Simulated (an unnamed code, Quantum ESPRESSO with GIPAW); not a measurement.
# 17O and 39K NMR of K4Br2O, calculated

The task is to compute the NMR parameters of K4Br2O site by site.

Main program and level: Quantum ESPRESSO with GIPAW 8.0dev (patched build); DFT, PBE, plane-wave PAW (pslibrary 1.0.0 recipes), scalar-relativistic, GIPAW; a patched development version of the program.

### Step 1. The structure

It takes space group I4/mmm (No. 139, tetragonal). The conventional cell has a = 5.145 Å, b = 5.145 Å, c = 16.527 Å, α = 90.00°, β = 90.00°, γ = 90.00°. Nearest to Br lie 9 K at 3.28 to 3.64 Å. Nearest to K lie 1 O at 2.57 Å and 5 Br at 3.28 to 3.64 Å and 4 K at 3.63 Å. Nearest to K lie 2 O at 2.57 Å and 4 Br at 3.53 Å. Nearest to O lie 6 K at 2.57 Å. Farther neighbours and most contacts between anions are not listed.

The cell is an entry of the Crystallography Open Database; it need not be the form that is stable at ambient conditions.

### Step 2. The SCF step

First the ground state. The response equations take the occupied wavefunctions as exact, so conv_thr is set much tighter than for an energy. No empty states are asked for: the response is solved without them. The mesh has a spacing of 0.44 Å⁻¹ at most. The PAW files were made with ld1.x from the pslibrary 1.0.0 recipes, with GIPAW reconstruction switched on.

scf.in

```
&control
  calculation = 'scf'
  prefix = 'x'
  outdir = './tmp/'
  pseudo_dir = './'
/
&system
  ibrav = 0
  nat = 7
  ntyp = 3
  ecutwfc = 55
  ecutrho = 330
  nbnd = 28
/
&electrons
  conv_thr = 1.0d-10
  mixing_beta = 0.7
  electron_maxstep = 100
/
ATOMIC_SPECIES
  Br 79.904 Br.pbe-n-kjpaw_psl.1.0.0-gipaw.UPF
  K 39.098 K.pbe-spn-kjpaw_psl.1.0.0-gipaw.UPF
  O 15.999 O.pbe-n-kjpaw_psl.1.0.0-gipaw.UPF
CELL_PARAMETERS angstrom
  -2.57250000 2.57250000 8.26350000
  2.57250000 -2.57250000 8.26350000
  2.57250000 2.57250000 -8.26350000
ATOMIC_POSITIONS crystal
  Br 0.64610000 0.64610000 0.00000000
  Br 0.35390000 0.35390000 0.00000000
  K 0.84470000 0.84470000 0.00000000
  K 0.15530000 0.15530000 0.00000000
  K 0.00000000 0.50000000 0.50000000
  K 0.50000000 0.00000000 0.50000000
  O 0.00000000 0.00000000 0.00000000
K_POINTS automatic
  4 4 4 0 0 0
```

Command:

```bash
mpirun -np 4 pw.x -nk 4 -in scf.in > scf.out
```

Log:

```text
using ibrav=0 with symmetry is DISCOURAGED, use correct ibrav instead

     bravais-lattice index     =            0
     lattice parameter (alat)  =      17.0621  a.u.
     unit-cell volume          =    1476.1531 (a.u.)^3
     number of atoms/cell      =            7
     number of atomic types    =            3
     number of electrons       =        56.00
     number of Kohn-Sham states=           28
     kinetic-energy cutoff     =      55.0000  Ry
     charge density cutoff     =     330.0000  Ry
     scf convergence threshold =      1.0E-10
     mixing beta               =       0.7000
     number of iterations used =            8  plain     mixing
     Exchange-correlation= SLA-PW-PBX-PBC
                           (   1   4   3   4   0   0   0)
[...]
Br                7.00    79.90400     Br( 1.00)
     K                 9.00    39.09800     K ( 1.00)
     O                 6.00    15.99900     O ( 1.00)

     16 Sym. Ops., with inversion, found
[...]
number of k points=    13
[...]
Dense  grid:   149447 G-vectors     FFT dimensions: ( 100, 100, 100)

     Smooth grid:    81293 G-vectors     FFT dimensions: (  81,  81,  81)

     Check: negative core charge=   -0.000001

     Initial potential from superposition of free atoms

     starting charge      55.9246, renormalised to      56.0000
     Starting wfcs are   44 randomized atomic wfcs

     Self-consistent Calculation

     iteration #  1     ecut=    55.00 Ry     beta= 0.70
     Davidson diagonalization with overlap
     ethr =  1.00E-02,  avg # of iterations =  1.0

     total energy              =    -902.07149188 Ry
     estimated scf accuracy    <       1.71430715 Ry

     iteration #  2     ecut=    55.00 Ry     beta= 0.70
     Davidson diagonalization with overlap
     ethr =  3.06E-03,  avg # of iterations =  9.4

     total energy              =    -900.36775655 Ry
     estimated scf accuracy    <      15.82826760 Ry

     iteration #  3     ecut=    55.00 Ry     beta= 0.70
     Davidson diagonalization with overlap
     ethr =  3.06E-03,  avg # of iterations =  7.7

     total energy              =    -903.01157675 Ry
     estimated scf accuracy    <       0.29638604 Ry

[...]
total energy              =    -903.04668989 Ry
[...]
iteration # 17     ecut=    55.00 Ry     beta= 0.70
     Davidson diagonalization with overlap
     ethr =  1.10E-12,  avg # of iterations =  4.8

     total energy              =    -903.04668989 Ry
     estimated scf accuracy    <          1.2E-10 Ry

     iteration # 18     ecut=    55.00 Ry     beta= 0.70
     Davidson diagonalization with overlap
     ethr =  2.09E-13,  avg # of iterations =  4.8

     End of self-consistent calculation
     [one-electron energies left out]

!    total energy              =    -903.04668989 Ry
     total all-electron energy =    -15393.999854 Ry
     estimated scf accuracy    <          7.4E-12 Ry

     The total energy is the sum of the following terms:
     one-electron contribution =    -143.91359280 Ry
     hartree contribution      =      93.99949403 Ry
     xc contribution           =     -70.21663571 Ry
     ewald contribution        =    -200.32438584 Ry
     one-center paw contrib.   =    -582.59156957 Ry

     convergence has been achieved in  18 iterations
[...]
JOB DONE.
```

It converged in 18 cycles to an estimated accuracy of 7e-12 Ry, on 13 irreducible k-points.

### Step 3. GIPAW: job nmr

A uniform field breaks periodicity, so gipaw.x applies it as a wave of small q and takes the limit. It solves for the first-order states, builds the induced current and gets the field at each nucleus by Biot–Savart; the PAW spheres add what the smooth waves miss near the nuclei. pawproj makes the reconstruction use the PAW data sets' own projectors.

nmr.in

```
&inputgipaw
  job = 'nmr'
  prefix = 'x'
  tmp_dir = './tmp/'
  restart_mode = 'from_scratch'
  verbosity = 'low'
  q_gipaw = 0.01
  spline_ps = .true.
  conv_threshold = 1.0d-14
  use_nmr_macroscopic_shape = .true.
  pawproj(1) = .true.
  pawproj(2) = .true.
  pawproj(3) = .true.
/
```

Command:

```bash
mpirun -np 4 gipaw.x -in nmr.in > nmr.out
```

Log:

```text
[banner, memory and clock lines left out]
[a note of our patched build left out]

     Parallelizing q-star over 1 images

     IMPORTANT: XC functional enforced from input :
     Exchange-correlation= PBE
                           (   1   4   3   4   0   0   0)
     Any further DFT definition will be discarded
     Please, verify this is what you really want

     Check: negative core charge=   -0.000001
[...]
projs nearly linearly dependent: l=0  n1,n2= 1, 2  s=  0.99585241
[...]
alpha_pv=     61.3724 eV

     spline_ps is .false., expect some extrapolation errors

     q-space interpolation up to    66.00 Rydberg

     GIPAW job: nmr
     NMR macroscopic correction: yes
             0.6667          0.0000          0.0000
             0.0000          0.6667          0.0000
             0.0000          0.0000          0.6667
[...]
Computing the magnetic susceptibility     isolve=0    ethr=  0.1000E-13
     Starting from scratch
     k-point #    1 of    13      pool #  1
[...]
End of magnetic susceptibility calculation

     f-sum rule (1st term):
           -59.3728         -0.0000         -0.0000
            -0.0000        -59.3728         -0.0000
            -0.0000         -0.0000        -59.3495

     f-sum rule (2nd term):
            -0.4789          0.0000          0.0000
             0.0000         -0.4789          0.0000
             0.0000          0.0000         -0.4825

     f-sum rule (should be   -59.8261):
           -59.8518         -0.0000         -0.0000
            -0.0000        -59.8518         -0.0000
            -0.0000         -0.0000        -59.8321

[... susceptibilities left out ...]
     Contributions to the NMR chemical shifts: -------------------------------

     Macroscopic shape contribution in ppm:                    8.12
             7.9925          0.0000         -0.0000
            -0.0000          7.9925         -0.0000
            -0.0000         -0.0000          8.3787

     Core contribution in ppm:

     Atom  1  Br  pos: ( -0.000000  0.000000  1.182658)  core sigma:        3103.41
     Atom  2  Br  pos: (  0.000000 -0.000000  0.647799)  core sigma:        3103.41
     Atom  3  K   pos: ( -0.000000  0.000000  1.546187)  core sigma:        1193.41
     Atom  4  K   pos: ( -0.000000  0.000000  0.284270)  core sigma:        1193.41
     Atom  5  K   pos: (  0.284919  0.000000  0.000000)  core sigma:        1193.41
     Atom  6  K   pos: (  0.000000  0.284919  0.000000)  core sigma:        1193.41
     Atom  7  O   pos: (  0.000000  0.000000  0.000000)  core sigma:         271.07

     Bare contribution in ppm:

     Atom  1  Br  pos: ( -0.000000  0.000000  1.182658)  bare sigma:          70.34
[...]
Atom  2  Br  pos: (  0.000000 -0.000000  0.647799)  bare sigma:          70.34
[...]
Atom  3  K   pos: ( -0.000000  0.000000  1.546187)  bare sigma:         113.96
[...]
Atom  4  K   pos: ( -0.000000  0.000000  0.284270)  bare sigma:         113.96
[...]
Atom  5  K   pos: (  0.284919  0.000000  0.000000)  bare sigma:         105.91
[...]
Atom  6  K   pos: (  0.000000  0.284919  0.000000)  bare sigma:         105.91
[...]
Atom  7  O   pos: (  0.000000  0.000000  0.000000)  bare sigma:         -49.87
[...]
Diamagnetic contribution in ppm:

     Atom  1  Br  pos: ( -0.000000  0.000000  1.182658)  dia sigma:          -1.70
[...]
Atom  2  Br  pos: (  0.000000 -0.000000  0.647799)  dia sigma:          -1.70
[...]
Atom  3  K   pos: ( -0.000000  0.000000  1.546187)  dia sigma:          -4.11
[...]
Atom  4  K   pos: ( -0.000000  0.000000  0.284270)  dia sigma:          -4.11
[...]
Atom  5  K   pos: (  0.284919  0.000000  0.000000)  dia sigma:          -4.11
[...]
Atom  6  K   pos: (  0.000000  0.284919  0.000000)  dia sigma:          -4.11
[...]
Atom  7  O   pos: (  0.000000  0.000000  0.000000)  dia sigma:          16.81
[...]
Paramagnetic contribution in ppm:

     Atom  1  Br  pos: ( -0.000000  0.000000  1.182658)  para sigma:        -913.06
[...]
Atom  2  Br  pos: (  0.000000 -0.000000  0.647799)  para sigma:        -913.06
[...]
Atom  3  K   pos: ( -0.000000  0.000000  1.546187)  para sigma:        -261.34
[...]
Atom  4  K   pos: ( -0.000000  0.000000  0.284270)  para sigma:        -261.34
[...]
Atom  5  K   pos: (  0.284919  0.000000  0.000000)  para sigma:        -319.75
[...]
Atom  6  K   pos: (  0.000000  0.284919  0.000000)  para sigma:        -319.75
[...]
Atom  7  O   pos: (  0.000000  0.000000  0.000000)  para sigma:        -156.74
[...]
Paramagnetic US occ-occ contribution in ppm:

     Atom  1  Br  pos: ( -0.000000  0.000000  1.182658)  para_oo sigma:           1.13
[...]
Atom  2  Br  pos: (  0.000000 -0.000000  0.647799)  para_oo sigma:           1.13
[...]
Atom  3  K   pos: ( -0.000000  0.000000  1.546187)  para_oo sigma:          -0.22
[...]
Atom  4  K   pos: ( -0.000000  0.000000  0.284270)  para_oo sigma:          -0.22
[...]
Atom  5  K   pos: (  0.284919  0.000000  0.000000)  para_oo sigma:          -0.68
[...]
Atom  6  K   pos: (  0.000000  0.284919  0.000000)  para_oo sigma:          -0.68
[...]
Atom  7  O   pos: (  0.000000  0.000000  0.000000)  para_oo sigma:           1.79
[...]
Paramagnetic US L_R Q_R contribution in ppm:

     Atom  1  Br  pos: ( -0.000000  0.000000  1.182658)  para_lq sigma:         492.26
[...]
Atom  2  Br  pos: (  0.000000 -0.000000  0.647799)  para_lq sigma:         492.26
[...]
Atom  3  K   pos: ( -0.000000  0.000000  1.546187)  para_lq sigma:         111.31
[...]
Atom  4  K   pos: ( -0.000000  0.000000  0.284270)  para_lq sigma:         111.31
[...]
Atom  5  K   pos: (  0.284919  0.000000  0.000000)  para_lq sigma:         107.87
[...]
Atom  6  K   pos: (  0.000000  0.284919  0.000000)  para_lq sigma:         107.87
[...]
Atom  7  O   pos: (  0.000000  0.000000  0.000000)  para_lq sigma:        -234.37
[...]
Total NMR chemical shifts in ppm: ---------------------------------------
     (adopting the Simpson convention for anisotropy and asymmetry)-----------

     Atom  1  Br  pos: ( -0.000000  0.000000  1.182658)  Total sigma:        2760.50
          2745.0574         -0.0000         -0.0000
             0.0000       2745.0574          0.0000
            -0.0000          0.0000       2791.3709

     Br      1    anisotropy:     46.31    eta:    0.0000
[...]
Atom  2  Br  pos: (  0.000000 -0.000000  0.647799)  Total sigma:        2760.50
[... its tensor is left out ...]
     Atom  3  K   pos: ( -0.000000  0.000000  1.546187)  Total sigma:        1161.13
          1118.8868         -0.0000         -0.0000
             0.0000       1118.8868          0.0000
             0.0000          0.0000       1245.6314

     K       3    anisotropy:    126.74    eta:    0.0000
[...]
Atom  4  K   pos: ( -0.000000  0.000000  0.284270)  Total sigma:        1161.13
[... its tensor is left out ...]
     Atom  5  K   pos: (  0.284919  0.000000  0.000000)  Total sigma:        1090.78
          1227.2786         -0.0000          0.0000
            -0.0000       1021.4771          0.0000
            -0.0000          0.0000       1023.5727

     K       5    anisotropy:    204.75    eta:    0.0154
[...]
Atom  6  K   pos: (  0.000000  0.284919  0.000000)  Total sigma:        1090.78
[... its tensor is left out ...]
     Atom  7  O   pos: (  0.000000  0.000000  0.000000)  Total sigma:        -143.19
          -144.3181          0.0000         -0.0000
            -0.0000       -144.3181          0.0000
            -0.0000          0.0000       -140.9284

     O       7    anisotropy:      3.39    eta:    0.0000
[...]
```

The f-sum rule is met to 0.026 of 59.8 (0.04 %). Converged shieldings require that this miss be small, but a small miss does not prove them.

From the symmetric part of each tensor, with principal values σ11 ≤ σ22 ≤ σ33: σ_iso is their mean, the span is σ33 − σ11 and the skew 3(σ_iso − σ22)/span. (gipaw.x prints an anisotropy in another convention.)

```csv
site,atom no.,atoms in cell,σ_iso (ppm),span (ppm),skew
Br,1,2,2752,46,1.00
K(1),3,2,1153.0,126.4,1.00
K(2),5,2,1082.7,205.8,0.98
O,7,1,-151.3,3.0,1.00
```

The printed totals hold a macroscopic shape term of 8.1 ppm, which is taken off the shieldings here and below (some reference lines add a sphere's term back, as they say). It is the term of a spherical sample, from the valence susceptibility, a rough estimate, since the susceptibility converges slowly and lacks part of the PAW terms. Differences within the crystal don't depend on it, but shieldings of different compounds can't be compared to better than a few ppm without it.

An axis of order three or more runs through Br, K(1) and O, so two principal values coincide and the skew is ±1. In this run the largest span is that of K(2) (site symmetry mmm), with principal values 1013.5, 1015.2 and 1219.3 ppm.

### Step 4. Field gradients

17O, 39K and 81Br have a quadrupole moment, which couples to the field gradient and broadens the lines. The gradient is a property of the ground-state density and needs no response; it is taken from a second code that counts the whole PAW charge. C_Q = eQV_zz/h, with Q = -0.02558 barn for 17O, 0.0603 barn for 39K, 0.2579 barn for 81Br.

This step: DFT, PBE, plane-wave PAW, default files (PAW set soft_2), scalar-relativistic, field gradients (unnamed code), on the same atoms.

The gradients were asked for in a first single point on this cell, whose log ends:

```text
[... set-up, SCF cycles and energies left out ...]
--- PAW observables at the nuclei: V_zz in 10²¹ V/m², potentials from the cell's mean, atoms counted from 1 ---
  atom   1  Br V_zz =    -1.636759   η = 0.0000   by run symmetry: allowed   C_q = -10.2068 MHz
  atom   2  Br V_zz =    -1.636759   η = 0.0000   by run symmetry: allowed   C_q = -10.2068 MHz
  atom   3  K  V_zz =    -4.797742   η = 0.0000   by run symmetry: allowed   C_q = -6.9953 MHz
  atom   4  K  V_zz =    -4.797742   η = 0.0000   by run symmetry: allowed   C_q = -6.9953 MHz
  atom   5  K  V_zz =    -8.743671   η = 0.0616   by run symmetry: allowed   C_q = -12.7487 MHz
  atom   6  K  V_zz =    -8.743671   η = 0.0616   by run symmetry: allowed   C_q = -12.7487 MHz
  atom   7  O  V_zz =    +1.080257   η = 0.0000   by run symmetry: allowed   C_q = -0.6682 MHz
[the lines on potentials at the nuclei are left out]
```

Run time: 2.6 s. Hardware: 4 threads of Arm Neoverse V2, shared host; peak memory 0.57 GiB.

The coupling of 39K on K(2) (spin 3/2, C_Q -12.75 MHz) is strong: ν_Q = 3C_Q/[2I(2I−1)] reaches 34 % of the Zeeman splitting at 9.4 T. Second-order theory fails there; such lines are recorded static at high field, or by NQR.

### Step 5. NMR parameters by site

Covalently bonded atoms count as neighbours within 1.18 times the sum of their radii. Otherwise a cation's neighbours lie within 1.2 times its shortest bond (1.3 for large cations, each anion's radius taken off where they differ), and an anion's are the cations that count it.

```csv
site,atom no.,atoms in cell,surroundings,bonds (Å),σ_iso (ppm),C_Q (MHz),η_Q
Br,1,2,bound to K9,3.28 to 3.64,2752,-10.21,0.00
K(1),3,2,KOBr5,2.57 to 3.64,1153.0,-7.00,0.00
K(2),5,2,KO2Br4,2.57 to 3.53,1082.7,-12.75,0.06
O,7,1,bound to K6,2.57 to 2.57,-151.3,-0.67,0.00
```

The 2 K sites spread over 70.4 ppm in shielding, from K(2) (least shielded) to K(1).

Simulated spectrum: 39K static powder, 11.7 T (23.3 MHz), central transition to second order, lines broadened by 826 ppm; the axis counts ppm from the isotropic position of K(1), as −Δσ; rigid lattice, with dipolar and J couplings and satellite transitions left out.

offset (ppm), intensity and a bar:
```
    19742       0.00 
    18153       0.00 
    16564       0.00 
    14975       0.07 ##
    13631       0.29 #########
    13508       0.28 ########
    11919       0.15 #####
    10331       0.12 ####
     8864       0.10 ###
     7275       0.09 ###
     5686       0.09 ###
     4219       0.66 ####################
     3975       0.71 #####################
     2631       0.41 ############
     1042       0.32 ##########
     -547       0.38 ###########
    -2014       0.39 ############
    -3603       0.42 #############
    -5192       0.50 ###############
    -6658       0.74 ######################
    -7270       1.00 ##############################
    -8247       0.19 ######
    -9836       0.10 ###
   -11303       0.10 ###
   -12892       0.10 ###
   -14481       0.11 ###
   -16070       0.12 ####
   -17536       0.13 ####
   -19125       0.14 ####
   -20714       0.16 #####
   -22181       0.21 ######
   -23403       0.31 #########
   -23770       0.29 #########
   -25358       0.19 ######
   -26825       0.04 #
   -28414       0.00 
   -30003       0.00 
   -31470       0.00
```

Most prominent maxima (ppm: height): 13631: 0.29, 3975: 0.71, -7270: 1.00, -23403: 0.31.

### Step 6. A run with a fault

One more run, with a slip of the kind that is easily made.

nmr.in, as its differences from that of step 3:

```diff
@@ -6,3 +6,3 @@
   verbosity = 'low'
-  q_gipaw = 0.01
+  q_gipaw = 0.5
   spline_ps = .true.
```

Log:

```text
[banner, memory and clock lines left out]
[a note of our patched build left out]

     Parallelizing q-star over 1 images

     IMPORTANT: XC functional enforced from input :
     Exchange-correlation= PBE
                           (   1   4   3   4   0   0   0)
     Any further DFT definition will be discarded
     Please, verify this is what you really want

     Check: negative core charge=   -0.000001
[...]
projs nearly linearly dependent: l=0  n1,n2= 1, 2  s=  0.99585241
[...]
alpha_pv=     61.3724 eV

     spline_ps is .false., expect some extrapolation errors

     q-space interpolation up to    66.00 Rydberg

     GIPAW job: nmr
     NMR macroscopic correction: yes
             0.6667          0.0000          0.0000
             0.0000          0.6667          0.0000
             0.0000          0.0000          0.6667
[...]
Computing the magnetic susceptibility     isolve=0    ethr=  0.1000E-13
     Starting from scratch
     k-point #    1 of    13      pool #  1
     ATTENTION: ik=   1  ibnd= 19  eigenvalues differ too much!
        -8.7087     -8.4752
     ATTENTION: ik=   1  ibnd= 21  eigenvalues differ too much!
         0.7948      0.5704
     ATTENTION: ik=   1  ibnd= 27  eigenvalues differ too much!
         4.3788      4.0108
[...]
ATTENTION: ik=   4  ibnd= 28  eigenvalues differ too much!
         4.3188      3.9613
     ATTENTION: ik=   4  ibnd= 28  eigenvalues differ too much!
         4.3188      3.9613
```

The run was cut off at the time limit set for it, so what the fault does to the result is not seen. The fault: a field wave vector far too long. The field is then no longer uniform over the cell, and the limit q → 0 is not reached.

### Step 7. Outcome

```
17O shielding without shape term  : -151.3 ppm
17O size of C_Q                   : 0.67 MHz
39K shielding without shape term  : 1082.7, 1153.0 ppm
39K size of C_Q                   : 12.75, 7.00 MHz
81Br shielding without shape term : 2752 ppm
81Br size of C_Q                  : 10.21 MHz
```

**Reading.** 17O has one site (bound to K6), with isotropic shielding -151.3 ppm (shape term left out) and C_Q -0.67 MHz. A shift needs a reference, δ = σ_ref − σ, fixed on measured compounds; for 17O of this kind at this level too few were at hand, or they scattered too widely about a line, so none is given. No sound run at another cutoff or mesh is at hand, so convergence rests on the f-sum rule and on experience with these files. In PBE checks against another PAW code, field gradients made this way came out 2 to 6 % larger on O (three silicas and corundum) and 10 % smaller on Al (corundum alone). This build of gipaw.x prints that it is not audited and that its numbers are no references by themselves. It also reports spline_ps as false although the input sets it; why was not traced.

[Banner, clock, file and message-heading lines were taken out of the pw.x and gipaw.x logs.]

[Logs are printed without paths, hosts, clocks, repeated set-up lines and the standing remarks that a program may print on its own settings, such as how far it seeks lower states.]

[Hosts, paths, dates, database ids (printed as entryN), source tags and the programs' standing remarks are cut or masked in the printed files.]

[Where no reference line passes its bar on scatter, no shift is given, so a measured shift of this compound may stand uncompared.]
